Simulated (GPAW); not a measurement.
**Near-edge structure at the Br K edge of AgBr (Fm-3m)**

Aim: the dependence of the Br K near-edge features of AgBr (Fm-3m) on volume.

Program: GPAW 26.7.0. Level of theory: X-ray absorption from dipole matrix elements to empty bands, plane-wave PAW PBE. Results are calculated unless marked as measured.

The database entry behind the starting cell differs from later determinations by our own check (about 0.6 % short of the room-temperature cell), so it need not match the best structure at ambient conditions.

### 1. The starting structure

Symmetry: Fm-3m, No. 225, cubic system. The conventional cell has a = 5.740 Å, b = 5.740 Å, c = 5.740 Å, α = 90.00°, β = 90.00°, γ = 90.00°. Nearest to Ag lie 6 Br at 2.87 Å. Br has 6 Ag at 2.87 Å nearest. Farther neighbours and most contacts between anions are not listed.

### 2. The field without a hole

The ground state comes first: it tells whether the system has a gap, which decides how the excited electron is treated.

The input, scf.py:

```python
import numpy as np
from ase import Atoms
from ase.parallel import parprint, paropen
from gpaw import GPAW, PW, FermiDirac, Mixer, MixerDif, setup_paths
from gpaw.test import gen
setup_paths.insert(0, '.')
gen('Br', name='nch1s', xcname='PBE', corehole=(1, 0, 0), write_xml=True)
from gpaw.mpi import world
world.barrier()

atoms = Atoms('AgBr',
    cell=[[0, 2.87015, 2.87015],
     [2.87015, 0, 2.87015],
     [2.87015, 2.87015, 0]],
    scaled_positions=[[0, 0, 0],
     [0.5, 0.5, 0.5]],
    pbc=True)
atoms.calc = calc = GPAW(legacy_gpaw=True, mode=PW(430), xc='PBE', setups={1: 'nch1s'},
    kpts={'size': (8, 8, 8), 'gamma': True}, occupations=FermiDirac(0.05),
    charge=0, mixer=Mixer(0.1, 5, 50), maxiter=150,
    convergence={'density': 0.0001}, txt='scf.txt')
energy = atoms.get_potential_energy() + calc.get_reference_energy()
ef = calc.get_fermi_level()
out = dict(energy=energy, fermi=ef, forces=atoms.get_forces().tolist())
parprint(f'all-electron energy {energy:.4f} eV, Fermi level {ef:.4f} eV')
ev = np.array([[calc.get_eigenvalues(k, s) for k in range(len(calc.get_ibz_k_points()))] for s in range(calc.get_number_of_spins())])
out['homo'], out['lumo'], out['counts'] = ev[ev < ef].max(), ev[ev > ef].min(), sorted(set((ev < ef).sum((0, 2)).tolist()))
out['filled'] = (ev[:, 0] < ef).sum(1).tolist()
import json
with paropen('out.json', 'w') as f:
    json.dump(out, f)
```

Launch:

```
$ OMP_NUM_THREADS=1 mpirun -n 2 gpaw python scf.py
```

Numbers of over 12 decimals in the logs are rounded to 6 here.

The program printed:

```text
Input parameters:
  convergence: {density: 0.0001}
  kpts: {gamma: True,
         size: (8, 8, 8)}
  maxiter: 150
  mixer: {backend: pulay,
          beta: 0.1,
          method: separate,
          nmaxold: 5,
          weight: 50}
  mode: {ecut: 430.0,
         name: pw}
  occupations: {fixmagmom: False,
                name: fermi-dirac,
                width: 0.05}
  setups: {1: nch1s}
  xc: PBE

Initialize ...

[... PAW data sets ...]

Reference energy: -215500.074961  # eV

Spin-paired calculation

[... convergence settings ...]
Symmetries present (total): 48
  [... symmetry matrices ...]

512 k-points: 8 x 8 x 8 Monkhorst-Pack grid + [1/16,1/16,1/16]
29 k-points in the irreducible part of the Brillouin zone
       k-points in crystal coordinates                weights
   0:     0.00000000    0.00000000    0.00000000          1/512
   1:     0.12500000    0.12500000    0.00000000          6/512
   2:     0.12500000    0.12500000    0.12500000          8/512
   3:     0.25000000    0.12500000    0.12500000         12/512
   4:     0.25000000    0.25000000    0.00000000          6/512
   5:     0.25000000    0.25000000    0.12500000         24/512
   6:     0.25000000    0.25000000    0.25000000          8/512
   7:     0.37500000    0.25000000   -0.37500000         24/512
   8:     0.37500000    0.25000000    0.12500000         24/512
   9:     0.37500000    0.25000000    0.25000000         24/512
          ...
  28:     0.50000000    0.50000000    0.50000000          4/512

Wave functions: Plane wave expansion
  Cutoff energy: 430.000 eV
  Number of coefficients (min, max): 941, 982
  Pulay-stress correction: 0.000000 eV/Ang^3 (de/decut=0.000000)
  Using FFTW library
  Wavefunction extrapolation:
    Improved wavefunction reuse through dual PAW basis

Occupation numbers: Fermi-Dirac:
  width: 0.0500  # eV

Eigensolver
   Davidson(niter=2)

Densities:
  Coarse grid: 20*20*20 grid
  Fine grid: 40*40*40 grid
  Total Charge: 0.000000

Density mixing:
  Method: separate
  Backend: pulay
  Linear mixing parameter: 0.1
  old densities: 5
  Width of damping distribution: 1.1
  Damping of long wavelength oscillations: 50

[... Hamiltonian set-up ...]
Number of atoms: 2
Number of atomic orbitals: 16
Number of bands in calculation: 16
Number of valence electrons: 24
Bands to converge: occupied

... initialized

Initializing position-dependent things.

Density initialized from atomic densities
Creating initial wave functions:
  16 bands from LCAO basis set

                Br

       Ag

Atomic positions and initial magnetic moments

Positions:
   0 Ag     0.000000    0.000000    0.000000    ( 0.0000,  0.0000,  0.0000)
   1 Br     2.870150    2.870150    2.870150    ( 0.0000,  0.0000,  0.0000)

Unit cell:
           periodic     x           y           z      points  spacing
  1. axis:    yes    0.000000    2.870150    2.870150    20     0.1657
  2. axis:    yes    2.870150    0.000000    2.870150    20     0.1657
  3. axis:    yes    2.870150    2.870150    0.000000    20     0.1657

  Lengths:   4.059005   4.059005   4.059005
  Angles:   60.000000  60.000000  60.000000

Effective grid spacing dv^(1/3) = 0.1808

iter:   1    -5.161856
iter:   2    -5.120372   -2.47  -1.63
iter:   3    -5.065307   -2.34  -1.70
iter:   4    -5.099321   -2.63  -1.94
iter:   5    -5.065131   -2.68  -2.05
iter:   6    -5.062794   -3.05  -2.67
iter:   7    -5.062363c  -4.44  -2.89
iter:   8    -5.062544c  -4.82  -3.46
iter:   9    -5.062361c  -4.89  -3.40
iter:  10    -5.062361c  -6.26  -4.48c
iter:  11    -5.062361c  -8.14c -4.80c

Converged after 11 iterations.

Dipole moment: (-0.000000, 0.000000, 0.000000) |e|*Ang

Energy contributions relative to reference atoms: (reference = -215500.074961)

Kinetic:        +12.328240
Potential:      -11.708666
External:        +0.000000
XC:              -5.709123
Entropy (-ST):   -0.000019
Local:           +0.027198
SIC:             +0.000000
--------------------------
Free energy:     -5.062371
Extrapolated:    -5.062361

Showing only first 2 kpts
 Kpt  Band  Eigenvalues  Occupancy
  0    10      2.21279    2.00000
  0    11      2.21279    2.00000
  0    12      4.82710    0.01249
  0    13     14.09629    0.00000

  1    10      2.30632    2.00000
  1    11      2.45573    2.00000
  1    12      6.01565    0.00000
  1    13     12.95627    0.00000

Fermi level: 4.57361

Gap: 0.654 eV
Transition (v -> c):
  (s=0, k=28, n=11, [0.50, 0.50, 0.50]) -> (s=0, k=0, n=12, [0.00, 0.00, 0.00])
Direct/indirect transitions are different
Direct gap: 2.614 eV
Transition at: (s=0, k=0, n=11, [0.00, 0.00, 0.00])

Forces in eV/Ang:
  0 Ag    0.00000    0.00000    0.00000
  1 Br   -0.00000    0.00000    0.00000
Scalar-relativistic atomic PBE calculation for Br (Bromine, Z=35)
Core hole in 1s state (1s occupation: 2.0)
600 radial gridpoints.
|------------------------------------------------|
|------------------------------------------------|
[... the atom generator's iteration count ...]

Energy contributions:
-------------------------
Kinetic:    +2660.719673
XC:           -92.076357
Potential:  -5174.252914
-------------------------
Total:      -2605.609598

state      eigenvalue         ekin         rmax
-----------------------------------------------
1s^2.0 :  -489.075600   624.441945        0.028
2s^2.0 :   -63.658309   122.285581        0.159
2p^6.0 :   -56.176442   118.783820        0.127
3s^2.0 :    -8.744304    29.230806        0.484
3p^6.0 :    -6.376294    26.535940        0.481
3d^10.0:    -2.451924    21.461596        0.431
4s^2.0 :    -0.739423     4.268004        1.420
4p^5.0 :    -0.288869     2.746496        1.669
-----------------------------------------------
(units: Bohr and Hartree)

Generating PAW setup
Kinetic energy of the core from tauc = 2673.310105
Cutoffs:
rc(s)=2.100
rc(p)=2.100
rc(d)=2.100
rc(vbar)=1.890
rc(comp)=2.100
rc(nct)=2.100

Kinetic energy of the core states: 2638.451183
Charge: 0.0
Core electrons: 28.0
Valence electrons: 7.0
Pseudo-core charge: 0.341532
Shape function alpha=2.268
Pseudo-electron charge 7.967037
state    eigenvalue         norm
--------------------------------
4s(2) :    -0.739423     1.281786
*s    :     0.260577
4p(5) :    -0.288869     1.012387
*p    :     0.711131
*d    :     0.000000
--------------------------------

Diagonalizing with gridspacing h=0.050

state   all-electron     PAW
-------------------------------
4s:      -0.739423    -0.739830
4p:      -0.288869    -0.289260
*d:                    0.042394
*f:                    0.074501
-------------------------------
all-electron energy -215505.1373 eV, Fermi level 4.5736 eV
```

Elapsed: 6.8 s, on 2 MPI ranks of Arm Neoverse V1, shared host; peak memory 0.17 GiB.

The mesh shows a gap of 0.65 eV, so the hole is first treated in a charged cell, without the excited electron.

### 3. Reference energy of the supercell

The photon energy needs a difference of total energies, so the cell and mesh of the coming hole run are first run without a hole.

Changes to scf.py since step 2:

```diff
@@ -10,11 +10,17 @@
 
-atoms = Atoms('AgBr',
-    cell=[[0, 2.87015, 2.87015],
-     [2.87015, 0, 2.87015],
-     [2.87015, 2.87015, 0]],
+atoms = Atoms('Ag4Br4',
+    cell=[[0, -5.7403, 0],
+     [-5.7403, 0, 0],
+     [0, 0, -5.7403]],
     scaled_positions=[[0, 0, 0],
-     [0.5, 0.5, 0.5]],
+     [0.5, 0, 0.5],
+     [0, 0.5, 0.5],
+     [0.5, 0.5, 0],
+     [0.5, 0.5, 0.5],
+     [0, 0.5, 0],
+     [0.5, 0, 0],
+     [0, 0, 0.5]],
     pbc=True)
-atoms.calc = calc = GPAW(legacy_gpaw=True, mode=PW(430), xc='PBE', setups={1: 'nch1s'},
-    kpts={'size': (8, 8, 8), 'gamma': True}, occupations=FermiDirac(0.05),
+atoms.calc = calc = GPAW(legacy_gpaw=True, mode=PW(430), xc='PBE', setups={4: 'nch1s'},
+    kpts={'size': (3, 3, 3), 'gamma': True}, occupations=FermiDirac(0.02),
     charge=0, mixer=Mixer(0.1, 5, 50), maxiter=150,
```

The program printed:

```text
Input parameters:
  convergence: {density: 0.0001}
  kpts: {gamma: True,
         size: (3, 3, 3)}
  maxiter: 150
  mixer: {backend: pulay,
          beta: 0.1,
          method: separate,
          nmaxold: 5,
          weight: 50}
  mode: {ecut: 430.0,
         name: pw}
  occupations: {fixmagmom: False,
                name: fermi-dirac,
                width: 0.02}
  setups: {4: nch1s}
  xc: PBE

Initialize ...

[...]
4s(2) :    -0.739423     1.281786
*s    :     0.260577
4p(5) :    -0.288869     1.012387
*p    :     0.711131
*d    :     0.000000
--------------------------------

Diagonalizing with gridspacing h=0.050

state   all-electron     PAW
-------------------------------
4s:      -0.739423    -0.739830
4p:      -0.288869    -0.289260
*d:                    0.042394
*f:                    0.074501
-------------------------------
all-electron energy -862020.5422 eV, Fermi level 4.3489 eV
[key lines of the parts left out:]
Converged after 11 iterations.
Dipole moment: (0.000000, -0.000000, -0.000000) |e|*Ang
Free energy:    -20.244975
Fermi level: 4.34895
```

Wall time 14 s (2 MPI ranks); peak memory 0.23 GiB.

Reference energy: -862020.542 eV with the cores included.

[end of part 1 of 3]

[Banner, clock and machine lines of the logs are left out without a mark of their own.]

[Logs are printed without paths, hosts, clocks, repeated set-up lines and the standing remarks that a program may print on its own settings, such as how far it seeks lower states.]

[Hosts, paths, dates, database ids (printed as entryN), source tags and the programs' standing remarks are cut or masked in the printed files.]

[Lists of maxima count a maximum above −3 eV only where it reaches 4 % of the highest in the window and stands out from its surroundings by 2 % of it (1.5 % where it reaches 55 %); shoulders and weaker maxima are passed over, and of the rest the first, up to two pre-edge ones and the few strongest are named.]
